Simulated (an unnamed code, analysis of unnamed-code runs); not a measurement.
# AlAs (F-43m):H_As (+1), local modes and isotope shifts

Which modes are local to H_As in AlAs (F-43m), and how do they shift with mass?

Program: the unnamed code. Level of theory: plane-wave PAW DFT, PBE; finite-displacement force constants among the atoms nearest to a defect, the others at rest; PAW set soft_1. Results are calculated unless marked as measured.

## 1. Set-up

The cell holds 54 atoms: 27 Al, 26 As and 1 H. Cell: a = 12.150 Å, b = 12.150 Å, c = 12.150 Å, α = 60.0°, β = 60.0°, γ = 60.0°. It derives from AlAs (space group F-43m). Nearest the centre at fractional (0.417, 0.417, 0.417): H28 at 0.94 Å, Al27 at 2.57 Å, Al33 at 2.63 Å, Al45 at 2.63 Å, Al29 at 2.63 Å, As32 at 4.03 Å, As44 at 4.03 Å, As16 at 4.03 Å. The cell carries charge +1.

The cell's shortest repeat is 12.2 Å.

## 2. Vibrational modes, charge +1, moment 1

Forces under small displacements give the force constants. A mode that lives on the defect needs only the atoms around it, at up to six displacements each.

The 5 atoms nearest to the defect's light atom are displaced in turn, the others stay at rest.

Input file phon.qp1_M1/input.yaml:

```yaml
crystal:
  lattice:
    - [0.0, 8.59147359, 8.59147359]
    - [8.59147359, 0.0, 8.59147359]
    - [8.59147359, 8.59147359, 0.0]
  atoms:
    - { symbol: Al, position: [0.00011264734, 5.12357e-05, 0.00023244071] }
    - { symbol: As, position: [0.08330876906, 0.08323649817, 0.08343237021] }
    - { symbol: Al, position: [0.00081965598, 0.00074464983, 0.33275554901] }
    - { symbol: As, position: [0.0830306333, 0.08296887601, 0.41719758079] }
    - { symbol: Al, position: [0.0007014045, 0.00063321302, 0.66713461731] }
    - { symbol: As, position: [0.08366746978, 0.08359773102, 0.75059737487] }
    - { symbol: Al, position: [0.00080449362, 0.33257349732, 0.00093327569] }
    - { symbol: As, position: [0.08301803654, 0.41704103602, 0.08313360284] }
    - { symbol: Al, position: [0.00110136995, 0.33237059144, 0.33253270564] }
    - { symbol: As, position: [0.08086566493, 0.41686733956, 0.41705219177] }
    - { symbol: Al, position: [0.00073526435, 0.33246369651, 0.66637054393] }
    - { symbol: As, position: [0.08430169007, 0.41809594932, 0.74821110659] }
    - { symbol: Al, position: [0.00069750357, 0.66698076589, 0.00079194046] }
    - { symbol: As, position: [0.08366404891, 0.75042614842, 0.08377244535] }
    - { symbol: Al, position: [0.00074633963, 0.66619541374, 0.33263855722] }
    - { symbol: As, position: [0.08431779963, 0.74801384127, 0.41828449281] }
    - { symbol: Al, position: [0.00073894204, 0.66828749499, 0.66846810266] }
    - { symbol: As, position: [0.08391779428, 0.75107324648, 0.75122995651] }
    - { symbol: Al, position: [0.33264436152, 0.00073322868, 0.00094114664] }
    - { symbol: As, position: [0.41710806155, 0.08295745137, 0.08313665995] }
    - { symbol: Al, position: [0.33243336358, 0.00103548191, 0.33253278486] }
    - { symbol: As, position: [0.41692899339, 0.0808078799, 0.41705285482] }
    - { symbol: Al, position: [0.33253368027, 0.00067431357, 0.66637012396] }
    - { symbol: As, position: [0.41816877998, 0.08422227639, 0.74822738453] }
    - { symbol: Al, position: [0.33242430707, 0.33236003117, 0.00119034257] }
    - { symbol: As, position: [0.41695598953, 0.41689162798, 0.0808830962] }
    - { symbol: Al, position: [0.33033247062, 0.33026512645, 0.33033518746] }
    - { symbol: H, position: [0.38509465219, 0.3851316025, 0.38494782984] }
    - { symbol: Al, position: [0.33091662403, 0.33084121116, 0.68157692585] }
    - { symbol: As, position: [0.41965325148, 0.41958422404, 0.74999778963] }
    - { symbol: Al, position: [0.33253383779, 0.66619906072, 0.00084110942] }
    - { symbol: As, position: [0.41817542818, 0.74802265616, 0.08441713226] }
    - { symbol: Al, position: [0.33093685863, 0.68129348962, 0.33104462425] }
    - { symbol: As, position: [0.41964567946, 0.7498313207, 0.41973051402] }
    - { symbol: Al, position: [0.3326502382, 0.66945569438, 0.66960174377] }
    - { symbol: As, position: [0.41789618303, 0.75145126516, 0.75161945443] }
    - { symbol: Al, position: [0.66704802279, 0.00063016578, 0.00079292761] }
    - { symbol: As, position: [0.75048324987, 0.0835990787, 0.08377837871] }
    - { symbol: Al, position: [0.6662536536, 0.00069022416, 0.33264487607] }
    - { symbol: As, position: [0.74808934936, 0.08424711472, 0.4182900068] }
    - { symbol: Al, position: [0.66835881401, 0.00066252388, 0.66847324528] }
    - { symbol: As, position: [0.75114170722, 0.08384624475, 0.75123147247] }
    - { symbol: Al, position: [0.66626400966, 0.33246958255, 0.00084359807] }
    - { symbol: As, position: [0.74808731762, 0.41810730956, 0.08442252281] }
    - { symbol: Al, position: [0.68136207955, 0.33086695555, 0.33104968854] }
    - { symbol: As, position: [0.74990158143, 0.41958012321, 0.41972966242] }
    - { symbol: Al, position: [0.66952677436, 0.33257920541, 0.66960195856] }
    - { symbol: As, position: [0.75151413391, 0.4178308057, 0.75162441034] }
    - { symbol: Al, position: [0.66835748127, 0.66828952854, 0.00084697429] }
    - { symbol: As, position: [0.75114535278, 0.75107708033, 0.08400035526] }
    - { symbol: Al, position: [0.66951885901, 0.66945427787, 0.332733446] }
    - { symbol: As, position: [0.75152887735, 0.75147465759, 0.4179676284] }
    - { symbol: Al, position: [0.66772395739, 0.66766029644, 0.66780851154] }
    - { symbol: As, position: [0.75103224989, 0.75095674768, 0.75113579975] }
  host:
    repeats: [3, 3, 3]
    atoms:
      - { symbol: Al, position: [0.0, 0.0, 0.0] }
      - { symbol: As, position: [0.25, 0.25, 0.25] }
total_charge: 1
basis:
  ecutwfc: 420
  xc_grid: 2
hamiltonian:
  xc: pbe
  pseudopotentials: { kind: paw, paw: { folder: soft_1 } }
kpoints:
  mp_grid: { grid: [1, 1, 1] }
magnetization:
  spin_polarized: true
  initial_magnetization: 1
  spin_locking: { lock_magnetization: hard }
scf:
  occupations: { method: fermi_dirac, width: 0.01 }
  max_iter: 80
output: {}
checkpoint:
  read: "../qp1_M1.relax_smeared.run"
  write: "../phon.qp1_M1.run"
  compress: false
  write_wavefunctions: false
  write_every: 100000
phonons:
  supercell: [1, 1, 1]
  displaced_sites: [26, 27, 28, 32, 44]
```

Launch:

```sh
dft run input.yaml --threads 4 --pin off --max-ram 7536MiB --backend cpu --events-out ev --progress --plain --runs-dir out
```

Numbers of over 12 decimals in the logs are rounded to 6 here.

The program printed:

```text
[... repeated set-up lines and file paths are left out, and long positions are rounded to six places ...]
Engine: dft, aarch64-unknown-linux-gnu
Pseudopotentials: kind: paw
Pseudopotential: Al, paw, valence charge 3, recommended cutoff 420 eV (normal), soft_1/Al.paw
Pseudopotential: As, paw, valence charge 15, recommended cutoff 420 eV (normal), soft_1/As.paw
Pseudopotential: H, paw, valence charge 1, recommended cutoff 420 eV (normal), soft_1/H.paw
Functional definition: PBE
  parameter kappa = 0.804
  parameter beta = 0.066725
  exchange = pbe_x(kappa = kappa, mu = beta*pi^2/3)
  correlation = pbe_c(beta = beta)
Crystal: 54 atoms, lattice volume = 1268.332 Å³
Basis set: ecut = 420 eV, 24933 PW (Γ), exchange–correlation on 180×180×180 points (8 copies of the dense FFT grid, shifted against one another)
Bands: 290, of which v1, the nominal top of the filled ones, is band 236 counted from 1 (235 counted from 0)
Symmetry: 1 space group operations
k-points: 1
Non-local potential: Al, projectors of the file, l = 0: 2, l = 1: 2, l = 2: 1
Non-local potential: As, projectors of the file, l = 0: 2, l = 1: 2, l = 2: 3, l = 3: 1
Non-local potential: H, projectors of the file, l = 0: 2, l = 1: 1
PAW form: soft (Blöchl's): semilocal exchange-correlation on the pseudo side does not see the compensation charge
PAW one-centre angular grid: Al, 110 points (default); XC on 64 Gauss nodes
PAW one-centre angular grid: As, 590 points (default); XC on 64 Gauss nodes
PAW one-centre angular grid: H, 110 points (default); XC on 64 Gauss nodes
Initial density: read from a saved state, or passed on in memory by an earlier SCF of this step, an earlier step, the calling program or the single point that the run made first
Stability of the state it starts from, as read at its close in the collinear treatment: not read negative (Ritz values of 1 − χ₀K, real part plus size of imaginary part, from 1.0 to 1.2, by its mixing steps under no symmetry); [...]
Starting moments: Σ|m| = 1 μB on 54 of 54 sites; this step starts from the density that it was given
Initial wavefunctions: those read from a saved state, or passed on in memory by an earlier step or the calling program
Functional: x = pbe(κ = 0.804, μ = 0.219515), c = pbe(β = 0.066725)
iter 1 solved again at ethr=3.16e-12 eV; its pass at ethr=3.10e-3 eV (dr2=1.49e-8 eV) is discarded
SCF iter   1: F=—  HF=-140807.269270 eV  |F-HF|=—  |Δ(HF+E_count)|=         —  Δρ=5.36e-7 (↑5.24e-7 ↓5.36e-7)  dr2=1.49e-8  dr2_m=9.05e-11  M=1.000 μB ∫|m|=1.149 μB  β_m=0.30  ethr=3.16e-12  ⟨swp⟩=3.0  Hψ=1649  notcnv=0
preconditioner: auto → Resta (q_TF=auto, 2.313 Å⁻¹)  ε∞=4.8  [insulator: Δε(μ)=1.049 eV  Ē_g=7.814 eV  σ=0.010 eV  W_gap=1.00  n_scr=282 (ndim 8)  ℏωp=15.1 eV  f_vac=0.017  D(μ)=0.00/eV (n_scr^D=0)  ε∞_Penn≈4.8]
spin=Collinear: Resta preconditioning applied to the charge; magnetization (m = ρ↑ − ρ↓) channel mixes plain (no charge-response kernel on spin).
SCF iter   2: F=—  HF=-140807.269270 eV  |F-HF|=—  |Δ(HF+E_count)|=   7.31e-9  Δρ=4.18e-7 (↑4.06e-7 ↓4.18e-7)  dr2=9.65e-9  dr2_m=6.05e-11  M=1.000 μB ∫|m|=1.149 μB  β_m=0.65  ethr=3.16e-12  ⟨swp⟩=2.0  Hψ=919  notcnv=0
SCF iter   3: F=—  HF=-140807.269270 eV  |F-HF|=—  |Δ(HF+E_count)|=   1.53e-8  Δρ=1.35e-7 (↑1.28e-7 ↓1.35e-7)  dr2=1.32e-9  dr2_m=1.03e-11  M=1.000 μB ∫|m|=1.149 μB  β_m=0.68  ethr=2.05e-12  ⟨swp⟩=2.0  Hψ=791  notcnv=0
SCF iter   4: F=—  HF=-140807.269270 eV  |F-HF|=—  |Δ(HF+E_count)|=   2.07e-9  Δρ=4.51e-8 (↑4.51e-8 ↓4.51e-8)  dr2=1.08e-10  dr2_m=1.57e-12  M=1.000 μB ∫|m|=1.149 μB  β_m=0.84  ethr=1.00e-12  ⟨swp⟩=2.0  Hψ=960  notcnv=0
SCF iter   5: F=-140807.269270 eV  HF=-140807.269270 eV  |F-HF|=0.00e0  |Δ(HF+E_count)|=  1.16e-10  Δρ=1.02e-8 (↑1.02e-8 ↓9.52e-9)  dr2=6.12e-12  dr2_m=9.81e-14  M=1.000 μB ∫|m|=1.149 μB  ethr=1.00e-12  ⟨swp⟩=4.0  Hψ=1687  notcnv=0
[...]
SCF 27 converged in 3 iterations: F = -140807.269249 eV  dr2 = 4.71e-12
[...]
SCF 28 converged in 8 iterations: F = -140807.269245 eV  dr2 = 2.13e-12
[...]
SCF 29 converged in 4 iterations: F = -140807.269249 eV  dr2 = 6.60e-13
[...]
SCF 30 converged in 8 iterations: F = -140807.269247 eV  dr2 = 2.20e-12
[...]
SCF 31 converged in 4 iterations: F = -140807.269247 eV  dr2 = 7.50e-13
SCF converged after 5 iterations
Stability checked in part: among states of this total moment the steps that led to this state did not find it unstable. No probe was made; neither looks for a lower state of another moment (fixed_total_moment; see scf.lower_state_search)
Magnetization: 1.0000 μB (236.0000 up, 235.0000 down)
Absolute magnetization: 1.1551 μB (∫|ρ↑−ρ↓|, with the PAW one-centre terms)
Spin contamination: 0.0058 ħ² per cell (⟨S²⟩ above its minimum at these occupations)
Per-site moments (μB) at R_I (Å): [(0.000384779, 1.021346), (-0.000398509, 1.020304), (0.011688, 1.018485), [... 51 left out ...]
Free energy (F): -140807.269270 eV
Harris-Foulkes:  -140807.269270 eV  (|F-HF|=0.00e0)
Internal energy: -140807.269270 eV  (E = F + TS)
E sigma→0 (E₀):  -140807.269270 eV
Fermi energy:    6.549900 (↑ 6.868216, ↓ 6.147992) eV
--- Per-component energies (eV) ---
  E_band       = -7216.376531
  E_kinetic    = 3171.903575
  E_local      = -64278.043448  (includes V_loc(G=0)·N_el)
  E_nonlocal   = -9959.276929
  E_hartree    = 34787.790542
  E_xc         = -2845.870252
  E_vxc        = -2702.296514  (∫ρ·V_xc dr)
  E_paw        = -65029.471192  (= ΣΔE_a)
  E_vpaw       = -3024.243382  (= ΣTr[D̂ρ^β])
  E_aug_tail   = -0.001107  (compensation charges beyond the density's cutoff)
  E_ewald      = -36654.300460
  E_smearing   = -0.000000  (= −TS)
  E_closure    = 0.000000  (closes the sum)
  E_deformation_potential = 12.011792  (in the stress; not in F)
  Σ components = -140807.269270   (vs F -140807.269270, Δ=0.00e0)
--- Forces (eV/Å), atoms counted from 1 ---
  atom   1  Al    -0.00032890    -0.00042833     0.00011598
  atom   2  As     0.00016594    -0.00002592     0.00072535
  [... 9 atoms left out ...]
  atom  12  As     0.00068386     0.00045974     0.00043570
  [... 3 atoms left out ...]
  atom  16  As     0.00060192    -0.00029423     0.00016890
  [... 10 atoms left out ...]
  atom  27  Al     0.00353987     0.00222216     0.00187470
  atom  28  H     -0.00137045    -0.00084596    -0.00160690
  atom  29  Al    -0.00191921    -0.00179951    -0.00144347
  [... 2 atoms left out ...]
  atom  32  As    -0.00000339     0.00036537    -0.00061942
  atom  33  Al    -0.00087293    -0.00081875    -0.00016821
  [... 6 atoms left out ...]
  atom  40  As    -0.00049364     0.00027907    -0.00009901
  [... 3 atoms left out ...]
  atom  44  As     0.00002230     0.00010819    -0.00044522
  atom  45  Al    -0.00063277    -0.00080053    -0.00007596
  [... 9 atoms left out ...]
  max |Σ_I F_I| component: 7.09e-8 eV/Å
--- Band table (eV) ---
  k-point 0 ↑: bands = ["-28.7889", "-28.7887", "-28.7887", "-28.7884", [... 282 left out ...] "10.5959", "10.6525", "10.6526", "10.6586"]
  k-point 0 ↓: bands = ["-28.7894", "-28.7892", "-28.7891", "-28.7889", [... 282 left out ...] "10.6763", "10.6840", "10.6841", "10.7319"]
--- Phonons: 30 displaced members + reference (amplitude 0.0025 Å, Σ member SCF iterations 173) ---
  symmetry images taken by strict's conditions (phonons.symmetry_images: auto; settled by no image being taken that strict refuses)
  force constants formed among 5 of 54 sites (Al 26, H 27, Al 28, Al 32, Al 44); the other 49 at rest. The modes move the named sites alone.
  the frequencies, the zero-point energy and the sums are of the block with the acoustic sum rule laid on its rows. Row sums over every site: 1.4e-4 eV/Å² at the most
  transpose residual: 1.1e-4 eV/Å²
  largest component of a force at the reference: 3.5e-3 eV/Å on a named site, 1.3e-3 eV/Å on a site at rest
  frequencies among the named sites at Γ of the cell (cm⁻¹): 137.71 137.74 172.90 231.10 282.03 282.42 313.39 314.34 314.35 319.77 319.89 327.13 436.13 436.89 1662.32
  unstable modes among the named sites: 0
  frequencies as built, with no sum rule (cm⁻¹): 137.71 137.74 172.90 231.10 282.03 282.42 313.39 314.34 314.35 319.77 319.89 327.13 436.13 436.89 1662.33
  zero-point energy: 0.352618 eV/cell   skipped modes (ω ≤ 0): 0
  not written: the harmonic force-constant file, the file of eigenvectors (these modes' are written with the force constants), the density of states and the dispersion, which are of every site
```

Elapsed: 6.7 min, on 4 threads of Arm Neoverse V2, shared host; peak memory 2.5 GiB; 26 min of CPU time.

Frequencies (cm⁻¹): 138, 138, 173, 231, 282, 282, 313, 314, 314, 320, 320, 327, 436, 437, 1662.

The highest modes, neighbours within 0.3 cm⁻¹ together, with the atoms that hold the largest share of the mass-weighted motion:

```
mode (cm⁻¹)  modes   mostly on  share
       1662      1         H28   0.97
        437      1         H28   0.86
        436      1         H28   0.85
        327      1  3 Al atoms   1.00
        320      2  3 Al atoms   0.99
        314      2  3 Al atoms   0.99
        313      1  3 Al atoms   1.00
        282      1        Al27   0.85
        282      1        Al27   0.85
        231      1        Al27   0.90
```

Displacements in the mode at 1662 cm⁻¹, the longest set to 1:

```
atom      x      y      z
 H28  -0.58  -0.58  -0.58
Al27   0.02   0.02   0.02
```

The same force constants with one atom's mass changed (harmonic; one of equivalent atoms and modes; a selection: the three modes with most weight on each atom were tried, and rows pass where the shift fits the atom's share). 0.113 u is the muon, whose zero-point motion makes the harmonic value poor.

```
atom  mass (u)  new mass (u)  mode (cm⁻¹)  with the new mass (cm⁻¹)  old over new
 H28     1.008         0.113         1662                      4888         0.340
 H28     1.008         2.014         1662                      1194         1.392
 H28     1.008         2.014          437                       347         1.260
 H28     1.008         2.014          436                       347         1.258
 H28     1.008         3.016         1662                       992         1.677
```

## 3. Summary of results

```yaml
atoms_displaced: 5
highest_modes: 1662, 437, 436, 327 cm⁻¹
highest_mode_lies_on: H28, share 0.97
```

In words: The highest mode among the displaced atoms lies at 1662 cm⁻¹, with a share of 0.97 on H28. More than 3 % above the host's highest zone-centre mode (382 cm⁻¹, from a linear-response run of the host's unit cell, which may be at another functional or a lower cutoff, so it is good to some per cent) lie 1662 cm⁻¹ (H28), 437 cm⁻¹ (H28), 436 cm⁻¹ (H28). A mode above the host's spectrum can't spread into the crystal, and holding atoms can only lower the highest mode, so that one is local unless the host has higher modes off the zone centre. In the relaxed cell the nearest neighbours of H28 are Al27 at 1.63 Å, Al33 at 3.08 Å and Al45 at 3.09 Å. Deuterium moves the 1662 cm⁻¹ mode to 1194 cm⁻¹, a ratio of 1.392 against √2 = 1.414 for a hydrogen on a fixed wall. These values are harmonic: anharmonicity lowers a free stretch of hydrogen by some per cent, and for hydrogen in a short hydrogen bond or a bridge it is much larger. Limits: harmonic modes at zero temperature, the far atoms held, one cell of 54 atoms sampled at the zone centre, and PBE's own bond lengths, which move frequencies by a few per cent.

[Logs are printed without paths, hosts, clocks, repeated set-up lines and the standing remarks that a program may print on its own settings, such as how far it seeks lower states.]

[Hosts, paths, dates, database ids (printed as entryN), source tags and the programs' standing remarks are cut or masked in the printed files.]

[For some hosts the program warned that the k-mesh of the response run may be too coarse for force constants and the static dielectric constant; such warnings are not shown here.]
